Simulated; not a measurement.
# AlGaN2 (P3m1): Al_i (6-fold void), q = +2

One charge state (+2) of a self-interstitial in AlGaN2 (P3m1), run in a cell of 72 host atoms with 1 Al put in.

Calculated with an electronic-structure code; plane-wave PAW DFT, PBEsol and r2SCAN; relaxation and single points of a defect supercell at fixed charge in a uniform background.

## (1) Starting point

The cell holds 73 atoms: 19 Al, 18 Ga and 36 N. Cell: a = 9.440 Å, b = 9.440 Å, c = 10.193 Å, α = 90.0°, β = 90.0°, γ = 120.0°. It derives from AlGaN2 (space group P3m1). Nearest the centre at fractional (0.209, 0.271, 0.152): Al73 at 0.00 Å, N3 at 1.86 Å, N11 at 1.86 Å, Al37 at 1.86 Å, Ga2 at 1.86 Å, Ga10 at 1.86 Å, N36 at 1.93 Å, N51 at 2.80 Å. The cell carries charge +2.

As a file:

```xyz
73
Lattice="9.4401 0.0000 0.0000 -4.7200 8.1753 0.0000 0.0000 0.0000 10.1926" Properties=species:S:1:pos:R:3 pbc="T T T"
Al    0.0000    0.0000    5.0939
Ga    1.5733    0.9084    2.5339
N     1.5733    0.9084    0.5736
N     0.0000    0.0000    3.1959
Al    0.0000    0.0000   10.1902
Ga    1.5733    0.9084    7.6302
N     1.5733    0.9084    5.6700
N     0.0000    0.0000    8.2923
Al   -1.5733    2.7251    5.0939
Ga    0.0000    3.6335    2.5339
N     0.0000    3.6335    0.5736
N    -1.5733    2.7251    3.1959
Al   -1.5733    2.7251   10.1902
Ga    0.0000    3.6335    7.6302
N     0.0000    3.6335    5.6700
N    -1.5733    2.7251    8.2923
Al   -3.1467    5.4502    5.0939
Ga   -1.5733    6.3586    2.5339
N    -1.5733    6.3586    0.5736
N    -3.1467    5.4502    3.1959
Al   -3.1467    5.4502   10.1902
Ga   -1.5733    6.3586    7.6302
N    -1.5733    6.3586    5.6700
N    -3.1467    5.4502    8.2923
Al    3.1467    0.0000    5.0939
Ga    4.7200    0.9084    2.5339
N     4.7200    0.9084    0.5736
N     3.1467    0.0000    3.1959
Al    3.1467    0.0000   10.1902
Ga    4.7200    0.9084    7.6302
N     4.7200    0.9084    5.6700
N     3.1467    0.0000    8.2923
Al    1.5733    2.7251    5.0939
Ga    3.1467    3.6335    2.5339
N     3.1467    3.6335    0.5736
N     1.5733    2.7251    3.1959
Al    1.5733    2.7251   10.1902
Ga    3.1467    3.6335    7.6302
N     3.1467    3.6335    5.6700
N     1.5733    2.7251    8.2923
Al    0.0000    5.4502    5.0939
Ga    1.5733    6.3586    2.5339
N     1.5733    6.3586    0.5736
N     0.0000    5.4502    3.1959
Al    0.0000    5.4502   10.1902
Ga    1.5733    6.3586    7.6302
N     1.5733    6.3586    5.6700
N     0.0000    5.4502    8.2923
Al    6.2934    0.0000    5.0939
Ga    7.8667    0.9084    2.5339
N     7.8667    0.9084    0.5736
N     6.2934    0.0000    3.1959
Al    6.2934    0.0000   10.1902
Ga    7.8667    0.9084    7.6302
N     7.8667    0.9084    5.6700
N     6.2934    0.0000    8.2923
Al    4.7200    2.7251    5.0939
Ga    6.2934    3.6335    2.5339
N     6.2934    3.6335    0.5736
N     4.7200    2.7251    3.1959
Al    4.7200    2.7251   10.1902
Ga    6.2934    3.6335    7.6302
N     6.2934    3.6335    5.6700
N     4.7200    2.7251    8.2923
Al    3.1467    5.4502    5.0939
Ga    4.7200    6.3586    2.5339
N     4.7200    6.3586    0.5736
N     3.1467    5.4502    3.1959
Al    3.1467    5.4502   10.1902
Ga    4.7200    6.3586    7.6302
N     4.7200    6.3586    5.6700
N     3.1467    5.4502    8.2923
Al    0.6945    2.2177    1.5518
```

The host's dielectric constants go in as inputs: (5.11, 5.11, 5.28) for the electrons alone, (9.11, 9.11, 10.27) with the ions, from a response run on this crystal (DFPT, PBEsol) at that run's own cell.

The cell's shortest repeat is 9.4 Å.

The total moment is held at 1 μB.

## (2) Geometry, PBEsol

Each atom starts 0.05 Å or so off its site in a random direction: a symmetric start keeps its symmetry, and would miss off-centre moves and Jahn–Teller distortions. Forces are taken at one point at (¼, ¼, ¼). The cell holds 2 electrons fewer than the neutral one, with a uniform background that keeps it neutral on the whole. The electron count is odd, so at least one spin is unpaired; this run locks the moment at 1 μB.

qp2_M1.relax/input.yaml

```yaml
crystal:
  lattice:
    - [9.44005648, 0.0, 0.0]
    - [-4.72002824, 8.17532872, 0.0]
    - [0.0, 0.0, 10.19263602]
  atoms:
    - { symbol: Al, position: [0.0, 0.0, 0.49976451] }
    - { symbol: Ga, position: [0.22222222, 0.11111111, 0.24860215] }
    - { symbol: "N", position: [0.22222222, 0.11111111, 0.05627952] }
    - { symbol: "N", position: [0.0, 0.0, 0.31355382] }
    - { symbol: Al, position: [0.0, 0.0, 0.99976451] }
    - { symbol: Ga, position: [0.22222222, 0.11111111, 0.74860215] }
    - { symbol: "N", position: [0.22222222, 0.11111111, 0.55627952] }
    - { symbol: "N", position: [0.0, 0.0, 0.81355382] }
    - { symbol: Al, position: [0.0, 0.33333333, 0.49976451] }
    - { symbol: Ga, position: [0.22222222, 0.44444444, 0.24860215] }
    - { symbol: "N", position: [0.22222222, 0.44444444, 0.05627952] }
    - { symbol: "N", position: [0.0, 0.33333333, 0.31355382] }
    - { symbol: Al, position: [0.0, 0.33333333, 0.99976451] }
    - { symbol: Ga, position: [0.22222222, 0.44444444, 0.74860215] }
    - { symbol: "N", position: [0.22222222, 0.44444444, 0.55627952] }
    - { symbol: "N", position: [0.0, 0.33333333, 0.81355382] }
    - { symbol: Al, position: [0.0, 0.66666667, 0.49976451] }
    - { symbol: Ga, position: [0.22222222, 0.77777778, 0.24860215] }
    - { symbol: "N", position: [0.22222222, 0.77777778, 0.05627952] }
    - { symbol: "N", position: [0.0, 0.66666667, 0.31355382] }
    - { symbol: Al, position: [0.0, 0.66666667, 0.99976451] }
    - { symbol: Ga, position: [0.22222222, 0.77777778, 0.74860215] }
    - { symbol: "N", position: [0.22222222, 0.77777778, 0.55627952] }
    - { symbol: "N", position: [0.0, 0.66666667, 0.81355382] }
    - { symbol: Al, position: [0.33333333, 0.0, 0.49976451] }
    - { symbol: Ga, position: [0.55555556, 0.11111111, 0.24860215] }
    - { symbol: "N", position: [0.55555556, 0.11111111, 0.05627952] }
    - { symbol: "N", position: [0.33333333, 0.0, 0.31355382] }
    - { symbol: Al, position: [0.33333333, 0.0, 0.99976451] }
    - { symbol: Ga, position: [0.55555556, 0.11111111, 0.74860215] }
    - { symbol: "N", position: [0.55555556, 0.11111111, 0.55627952] }
    - { symbol: "N", position: [0.33333333, 0.0, 0.81355382] }
    - { symbol: Al, position: [0.33333333, 0.33333333, 0.49976451] }
    - { symbol: Ga, position: [0.55555556, 0.44444444, 0.24860215] }
    - { symbol: "N", position: [0.55555556, 0.44444444, 0.05627952] }
    - { symbol: "N", position: [0.33333333, 0.33333333, 0.31355382] }
    - { symbol: Al, position: [0.33333333, 0.33333333, 0.99976451] }
    - { symbol: Ga, position: [0.55555556, 0.44444444, 0.74860215] }
    - { symbol: "N", position: [0.55555556, 0.44444444, 0.55627952] }
    - { symbol: "N", position: [0.33333333, 0.33333333, 0.81355382] }
    - { symbol: Al, position: [0.33333333, 0.66666667, 0.49976451] }
    - { symbol: Ga, position: [0.55555556, 0.77777778, 0.24860215] }
    - { symbol: "N", position: [0.55555556, 0.77777778, 0.05627952] }
    - { symbol: "N", position: [0.33333333, 0.66666667, 0.31355382] }
    - { symbol: Al, position: [0.33333333, 0.66666667, 0.99976451] }
    - { symbol: Ga, position: [0.55555556, 0.77777778, 0.74860215] }
    - { symbol: "N", position: [0.55555556, 0.77777778, 0.55627952] }
    - { symbol: "N", position: [0.33333333, 0.66666667, 0.81355382] }
    - { symbol: Al, position: [0.66666667, 0.0, 0.49976451] }
    - { symbol: Ga, position: [0.88888889, 0.11111111, 0.24860215] }
    - { symbol: "N", position: [0.88888889, 0.11111111, 0.05627952] }
    - { symbol: "N", position: [0.66666667, 0.0, 0.31355382] }
    - { symbol: Al, position: [0.66666667, 0.0, 0.99976451] }
    - { symbol: Ga, position: [0.88888889, 0.11111111, 0.74860215] }
    - { symbol: "N", position: [0.88888889, 0.11111111, 0.55627952] }
    - { symbol: "N", position: [0.66666667, 0.0, 0.81355382] }
    - { symbol: Al, position: [0.66666667, 0.33333333, 0.49976451] }
    - { symbol: Ga, position: [0.88888889, 0.44444444, 0.24860215] }
    - { symbol: "N", position: [0.88888889, 0.44444444, 0.05627952] }
    - { symbol: "N", position: [0.66666667, 0.33333333, 0.31355382] }
    - { symbol: Al, position: [0.66666667, 0.33333333, 0.99976451] }
    - { symbol: Ga, position: [0.88888889, 0.44444444, 0.74860215] }
    - { symbol: "N", position: [0.88888889, 0.44444444, 0.55627952] }
    - { symbol: "N", position: [0.66666667, 0.33333333, 0.81355382] }
    - { symbol: Al, position: [0.66666667, 0.66666667, 0.49976451] }
    - { symbol: Ga, position: [0.88888889, 0.77777778, 0.24860215] }
    - { symbol: "N", position: [0.88888889, 0.77777778, 0.05627952] }
    - { symbol: "N", position: [0.66666667, 0.66666667, 0.31355382] }
    - { symbol: Al, position: [0.66666667, 0.66666667, 0.99976451] }
    - { symbol: Ga, position: [0.88888889, 0.77777778, 0.74860215] }
    - { symbol: "N", position: [0.88888889, 0.77777778, 0.55627952] }
    - { symbol: "N", position: [0.66666667, 0.66666667, 0.81355382] }
    - { symbol: Al, position: [0.209209, 0.271271, 0.152244] }
  host:
    repeats: [3, 3, 2]
    atoms:
      - { symbol: Al, position: [0.0, 0.0, 0.99952902] }
      - { symbol: Ga, position: [0.66666667, 0.33333333, 0.4972043] }
      - { symbol: "N", position: [0.66666667, 0.33333333, 0.11255905] }
      - { symbol: "N", position: [0.0, 0.0, 0.62710764] }
total_charge: 2
basis:
  ecutwfc: 420
  xc_grid: 2
hamiltonian:
  xc: pbesol
kpoints:
  mp_grid: { grid: [1, 1, 1], shift: [0.25, 0.25, 0.25] }
magnetization:
  spin_polarized: true
  initial_magnetization: 1
  spin_locking: { lock_magnetization: hard }
scf:
  occupations: { method: fixed }
  max_iter: 80
output:
  forces: true
  charged_corrections:
    epsilon: [5.11, 5.11, 5.28]
    static_epsilon: [9.11, 9.11, 10.27]
    defect_position: [0.209209, 0.271271, 0.152244]
relax:
  f_tol: 0.02
  max_steps: 80
  random_displacement: { amplitude: 0.05, seed: 3785 }
checkpoint:
  write: "../qp2_M1.relax.run"
  compress: false
  write_wavefunctions: true
  write_every: 100000
```

On the command line:

```sh
$ dft run input.yaml --threads 4 --pin off --max-ram 7536MiB --backend cpu --events-out ev --progress --plain --runs-dir out
```

Numbers of over 12 decimals in the logs are rounded to 6 here.

Log:

```text
[... repeated set-up lines and file paths are left out, and long positions are rounded to six places ...]
Engine: dft, aarch64-unknown-linux-gnu
Pseudopotentials: kind: paw
Pseudopotential: Al, paw, valence charge 3, recommended cutoff 420 eV (normal), Al.paw
Pseudopotential: Ga, paw, valence charge 13, recommended cutoff 420 eV (normal), Ga.paw
Pseudopotential: N, paw, valence charge 5, recommended cutoff 420 eV (normal), N.paw
Functional definition: PBEsol
  exchange = pbesol_x
  correlation = pbesol_c
Crystal: 73 atoms, lattice volume = 786.622 Å³
Basis set: ecut = 420 eV, 15335 PW (Γ), exchange–correlation on 128×128×144 points (8 copies of the dense FFT grid, shifted against one another)
Bands: 308, of which v1, the nominal top of the filled ones, is band 235 counted from 1 (234 counted from 0)
Symmetry: 1 space group operations
k-points: 1
Non-local potential: Al, projectors of the file, l = 0: 2, l = 1: 2, l = 2: 1
Non-local potential: Ga, projectors of the file, l = 0: 2, l = 1: 2, l = 2: 3, l = 3: 1
Non-local potential: N, projectors of the file, l = 0: 2, l = 1: 2, l = 2: 1
PAW form: soft (Blöchl's): semilocal exchange-correlation on the pseudo side does not see the compensation charge
PAW frozen core: Al, regenerated for the run's functional, and the local potential with it (the file was generated under x = pbe(κ = 0.804, μ = 0.219515), c = pbe(β = 0.066725))
PAW frozen core: Ga, regenerated for the run's functional, and the local potential with it (the file was generated under x = pbe(κ = 0.804, μ = 0.219515), c = pbe(β = 0.066725))
PAW frozen core: N, regenerated for the run's functional, and the local potential with it (the file was generated under x = pbe(κ = 0.804, μ = 0.219515), c = pbe(β = 0.066725))
PAW one-centre angular grid: Al, 110 points (default); XC on 64 Gauss nodes
PAW one-centre angular grid: Ga, 590 points (default); XC on 64 Gauss nodes
PAW one-centre angular grid: N, 110 points (default); XC on 64 Gauss nodes
Initial density: superposition of atomic densities (chi_scale 0.1, normalization cell, long waves kept (reshape's long-wave potential 0.20 eV rms))
Starting moments: Σ|m| = 1 μB on 73 of 73 sites
Initial wavefunctions: pseudopotential atomic-orbital guess
Functional: x = pbesol(κ = 0.804, μ = 0.123457), c = pbesol(β = 0.046)
SCF iter   1: F=—  HF=-91085.583794 eV  |F-HF|=—  |Δ(HF+E_count)|=         —  Δρ=6.07e-2 (↑6.02e-2 ↓6.07e-2)  dr2=1.16e2  dr2_m=1.30e-1  M=1.000 μB ∫|m|=1.033 μB  β_m=0.30  ethr=3.10e-3  ⟨swp⟩=5.0  Hψ=2040  notcnv=0  defer=140
preconditioner: auto → Resta (q_TF=auto, 2.503 Å⁻¹)  ε∞=3.9  [insulator: Δε(μ)=1.499 eV  Ē_g=16.735 eV  n_scr=212 (ndim 8)  ℏωp=28.7 eV  f_vac=0.000  ε∞_Penn≈3.9]
spin=Collinear: Resta preconditioning applied to the charge; magnetization (m = ρ↑ − ρ↓) channel mixes plain (no charge-response kernel on spin).
SCF iter   2: F=—  HF=-91059.790749 eV  |F-HF|=—  |Δ(HF+E_count)|=    2.58e1  Δρ=3.38e-2 (↑3.34e-2 ↓3.38e-2)  dr2=3.45e1  dr2_m=6.45e-2  M=1.000 μB ∫|m|=1.033 μB  β_m=0.46  ethr=3.10e-3  ⟨swp⟩=3.0  Hψ=1087  notcnv=0  defer=143
SCF iter   3: F=—  HF=-91049.148156 eV  |F-HF|=—  |Δ(HF+E_count)|=    1.06e1  Δρ=1.17e-2 (↑1.16e-2 ↓1.17e-2)  dr2=3.01e0  dr2_m=8.56e-3  M=1.000 μB ∫|m|=1.120 μB  β_m=0.67  ethr=3.10e-3  ⟨swp⟩=3.0  Hψ=963  notcnv=0  defer=143
SCF iter   4: F=—  HF=-91048.313108 eV  |F-HF|=—  |Δ(HF+E_count)|=   8.35e-1  Δρ=1.93e-3 (↑1.93e-3 ↓1.87e-3)  dr2=9.42e-2  dr2_m=1.98e-4  M=1.000 μB ∫|m|=1.094 μB  β_m=0.81  ethr=6.41e-4  ⟨swp⟩=3.5  Hψ=1106  notcnv=0  defer=143
SCF iter   5: F=—  HF=-91048.341024 eV  |F-HF|=—  |Δ(HF+E_count)|=   2.79e-2  Δρ=1.25e-3 (↑1.25e-3 ↓1.25e-3)  dr2=3.99e-2  dr2_m=4.15e-5  M=1.000 μB ∫|m|=1.083 μB  β_m=0.72  ethr=2.01e-5  ⟨swp⟩=3.0  Hψ=955  notcnv=0  defer=143
SCF iter   6: F=—  HF=-91048.331168 eV  |F-HF|=—  |Δ(HF+E_count)|=   9.86e-3  Δρ=2.32e-4 (↑2.30e-4 ↓2.32e-4)  dr2=1.45e-3  dr2_m=4.55e-6  M=1.000 μB ∫|m|=1.082 μB  β_m=0.73  ethr=8.51e-6  ⟨swp⟩=3.0  Hψ=955  notcnv=0  defer=143
SCF iter   7: F=—  HF=-91048.331890 eV  |F-HF|=—  |Δ(HF+E_count)|=   7.22e-4  Δρ=8.22e-5 (↑8.13e-5 ↓8.22e-5)  dr2=2.16e-4  dr2_m=2.95e-7  M=1.000 μB ∫|m|=1.081 μB  β_m=0.76  ethr=3.08e-7  ⟨swp⟩=2.0  Hψ=1086  notcnv=0  defer=143
SCF iter   8: F=—  HF=-91048.331951 eV  |F-HF|=—  |Δ(HF+E_count)|=   6.11e-5  Δρ=4.64e-5 (↑4.63e-5 ↓4.64e-5)  dr2=5.95e-5  dr2_m=6.60e-8  M=1.000 μB ∫|m|=1.081 μB  β_m=0.77  ethr=4.60e-8  ⟨swp⟩=2.0  Hψ=947  notcnv=0  defer=143
SCF iter   9: F=—  HF=-91048.331957 eV  |F-HF|=—  |Δ(HF+E_count)|=   6.29e-6  Δρ=1.89e-5 (↑1.89e-5 ↓1.86e-5)  dr2=1.10e-5  dr2_m=1.60e-8  M=1.000 μB ∫|m|=1.081 μB  β_m=0.78  ethr=1.27e-8  ⟨swp⟩=2.0  Hψ=945  notcnv=0  defer=143
SCF iter  10: F=-91048.331959 eV  HF=-91048.331960 eV  |F-HF|=9.54e-7  |Δ(HF+E_count)|=   2.10e-6  Δρ=6.01e-6 (↑6.01e-6 ↓6.00e-6)  dr2=1.26e-6  dr2_m=1.50e-9  M=1.000 μB ∫|m|=1.080 μB  ethr=2.13e-9  ⟨swp⟩=3.0  Hψ=1560  notcnv=0
SCF 1 converged in 10 iterations: F = -91048.331959 eV  dr2 = 1.26e-6
  greatest PAW one-centre occupation: 0.996 electrons in one spin orbital (limit 2), on the Ga atom at site 1 (counted from 0), in its partial waves of l = 2
relax step   1: F+E_penalty+E_count = -91048.33195855 eV  Δ(F+E_penalty+E_count) = +0.000e0 eV  max|allowed force component| = 1.134e1 eV/Å  Δτ_max = 0.0000 Å  (10 SCF iters, dr2 threshold 1.00e-5 eV, accepted)
[...]
relax step   2: F+E_penalty+E_count = -91055.87484261 eV  Δ(F+E_penalty+E_count) = -7.543e0 eV  max|allowed force component| = 4.465e0 eV/Å  Δτ_max = 0.1999 Å  (7 SCF iters, dr2 threshold 1.00e-4 eV, accepted)
relax step   3: F+E_penalty+E_count = -91058.36898373 eV  Δ(F+E_penalty+E_count) = -2.494e0 eV  max|allowed force component| = 1.004e0 eV/Å  Δτ_max = 0.1912 Å  (7 SCF iters, dr2 threshold 1.00e-4 eV, accepted)
relax step   4: F+E_penalty+E_count = -91058.76581156 eV  Δ(F+E_penalty+E_count) = -3.968e-1 eV  max|allowed force component| = 9.580e-1 eV/Å  Δτ_max = 0.2000 Å  (6 SCF iters, dr2 threshold 6.31e-5 eV, accepted)
relax step   5: F+E_penalty+E_count = -91058.95281067 eV  Δ(F+E_penalty+E_count) = -1.870e-1 eV  max|allowed force component| = 5.227e-1 eV/Å  Δτ_max = 0.2000 Å  (6 SCF iters, dr2 threshold 5.74e-5 eV, accepted)
relax step   6: F+E_penalty+E_count = -91059.15477832 eV  Δ(F+E_penalty+E_count) = -2.020e-1 eV  max|allowed force component| = 2.532e-1 eV/Å  Δτ_max = 0.2000 Å  (6 SCF iters, dr2 threshold 8.13e-5 eV, accepted)
relax step   7: F+E_penalty+E_count = -91059.24082014 eV  Δ(F+E_penalty+E_count) = -8.604e-2 eV  max|allowed force component| = 1.445e-1 eV/Å  Δτ_max = 0.1375 Å  (6 SCF iters, dr2 threshold 1.51e-5 eV, accepted)
relax step   8: F+E_penalty+E_count = -91059.24562827 eV  Δ(F+E_penalty+E_count) = -4.808e-3 eV  max|allowed force component| = 5.365e-2 eV/Å  Δτ_max = 0.0171 Å  (6 SCF iters, dr2 threshold 4.90e-6 eV, accepted)
relax step   9: F+E_penalty+E_count = -91059.24643849 eV  Δ(F+E_penalty+E_count) = -8.102e-4 eV  max|allowed force component| = 2.519e-2 eV/Å  Δτ_max = 0.0069 Å  (6 SCF iters, accepted)
relax step  10: F+E_penalty+E_count = -91059.24659229 eV  Δ(F+E_penalty+E_count) = -1.538e-4 eV  max|allowed force component| = 2.047e-2 eV/Å  Δτ_max = 0.0028 Å  (5 SCF iters, accepted)
[...]
relax step  11: F+E_penalty+E_count = -91059.24662376 eV  Δ(F+E_penalty+E_count) = -3.147e-5 eV  max|allowed force component| = 1.343e-2 eV/Å  Δτ_max = 0.0013 Å  (5 SCF iters, accepted)
NSCF: frozen V_eff on 1 k-points
the band table was solved once a step of the walk had ended and its energy, with any forces and stress, was formed, with the checks that follow a solve (2697 applications of the Hamiltonian). They found nothing against the state; [...]
SCF converged after 5 iterations
Magnetization: 1.0000 μB (235.0000 up, 234.0000 down)
Absolute magnetization: 1.0956 μB (∫|ρ↑−ρ↓|, with the PAW one-centre terms)
Spin contamination: 0.0018 ħ² per cell (⟨S²⟩ above its minimum at these occupations)
Per-site moments (μB) at R_I (Å): [(0.00178878, 0.776394), (0.00603397, 0.768157), (0.036986, 0.774446), [... 70 left out ...]
Free energy (F): -91059.246624 eV
Harris-Foulkes:  -91059.246624 eV  (|F-HF|=8.62e-8)
Internal energy: -91059.246624 eV  (E = F + TS)
E sigma→0 (E₀):  -91059.246624 eV
Fermi energy:    11.302572 (↑ 11.302572, ↓ 8.342682) eV
--- Per-component energies (eV) ---
  E_band       = 65.824449
  E_kinetic    = 7310.465715
  E_local      = -45992.669505  (includes V_loc(G=0)·N_el)
  E_nonlocal   = 9569.125468
  E_hartree    = 20911.167651
  E_xc         = -4140.000401
  E_vxc        = -4359.685371  (∫ρ·V_xc dr)
  E_paw        = -48217.095142  (= ΣΔE_a)
  E_vpaw       = -8283.750595  (= ΣTr[D̂ρ^β])
  E_aug_tail   = 0.002057  (compensation charges beyond the density's cutoff)
  E_ewald      = -30517.151266
  E_core_change = 16.908800  (= ΣΔE_core)
  E_smearing   = -0.000000  (= −TS)
  E_closure    = -0.000000  (closes the sum)
  E_deformation_potential = 35.866347  (in the stress; not in F)
  Σ components = -91059.246624   (vs F -91059.246624, Δ=0.00e0)
--- Forces (eV/Å), atoms counted from 1 ---
  atom   1  Al    -0.00174837     0.00092901    -0.00075027
  atom   2  Ga     0.00215474    -0.00596746    -0.00169060
  atom   3  N     -0.00098718    -0.00222197     0.00394171
  [... 1 atom left out ...]
  atom   5  Al     0.00435281     0.00178283    -0.00434624
  [... 4 atoms left out ...]
  atom  10  Ga    -0.00273035     0.00548439    -0.00163165
  atom  11  N     -0.00001139    -0.00261427     0.00237607
  [... 1 atom left out ...]
  atom  13  Al     0.00374964     0.00404755    -0.00625130
  [... 22 atoms left out ...]
  atom  36  N     -0.00225773     0.00017869    -0.00227127
  atom  37  Al    -0.00429660    -0.00136318    -0.00755204
  [... 13 atoms left out ...]
  atom  51  N     -0.01342573    -0.01044119    -0.00377692
  [... 21 atoms left out ...]
  atom  73  Al     0.00806063     0.00464485     0.00039906
  max |Σ_I F_I| component: 1.17e-4 eV/Å
--- Charged-cell corrections in eV (Makov–Payne, q = +2.000 e, ε = [9.110, 9.110, 10.270]) ---
  F (periodic)     = -91059.246624  (uncorrected; the corrections below are reported, never added to it)
  E_corr1          = +0.938709  (monopole, q²α_M/2ε̄L, of the cell on which ε is isotropic)
  F Makov-Payne    = -91058.307915  (F + E_corr1; no measured alignment; for a localised charge, not one spread in a band: unchecked)
  no potential alignment in this run, which stands beside a crystal: run the host's input off dft write-host-input, and read the two finished runs by dft place-levels (neither reads a slab, a wire or a sheet, whose cell leaves a vacuum)
--- Band table (eV) ---
  k-point 0 ↑: bands = ["-7.0023", "-6.7323", "-6.6487", "-6.6115", [... 300 left out ...] "17.8301", "17.8847", "17.9311", "17.9831"]
  k-point 0 ↓: bands = ["-6.9526", "-6.7127", "-6.6192", "-6.5854", [... 300 left out ...] "17.8459", "17.9056", "17.9493", "17.9969"]
--- Relaxed structure (11 steps of the walk, 11 accepted, 0 SCFs on fresh bases) ---
  F+E_penalty+E_count = -91059.24662376 eV   max|allowed force component| = 1.343e-2 eV/Å
  atoms:
    - { symbol: Al, position: [-0.000794, -0.003232, 0.507385] }
    - { symbol: Ga, position: [0.226219, 0.109059, 0.275340] }
    - { symbol: N, position: [0.218176, 0.117141, 0.050098] }
    [... 1 atom left out ...]
    - { symbol: Al, position: [-0.009441, -0.019987, 0.981333] }
    [... 4 atoms left out ...]
    - { symbol: Ga, position: [0.225775, 0.450911, 0.274859] }
    - { symbol: N, position: [0.218106, 0.434234, 0.049691] }
    [... 1 atom left out ...]
    - { symbol: Al, position: [-0.008979, 0.344083, 0.981486] }
    [... 22 atoms left out ...]
    - { symbol: N, position: [0.342738, 0.338475, 0.321614] }
    - { symbol: Al, position: [0.355069, 0.344532, 0.981350] }
    [... 13 atoms left out ...]
    - { symbol: N, position: [0.900987, 0.116954, 0.049579] }
    [... 21 atoms left out ...]
    - { symbol: Al, position: [0.112261, 0.222659, 0.121991] }
```

It took 3.2 min on 4 threads of Arm Neoverse V2, shared host; peak memory 2.8 GiB; 13 min of CPU time.

(Continued in part 2 of 3.)

[Logs are printed without paths, hosts, clocks, repeated set-up lines and the standing remarks that a program may print on its own settings, such as how far it seeks lower states.]

[Hosts, paths, dates, database ids (printed as entryN), source tags and the programs' standing remarks are cut or masked in the printed files.]

[A defect's name tells the site on which it was built; relaxed atoms can leave that site.]

[For some hosts the program warned that the k-mesh of the response run may be too coarse for force constants and the static dielectric constant; such warnings are not shown here.]
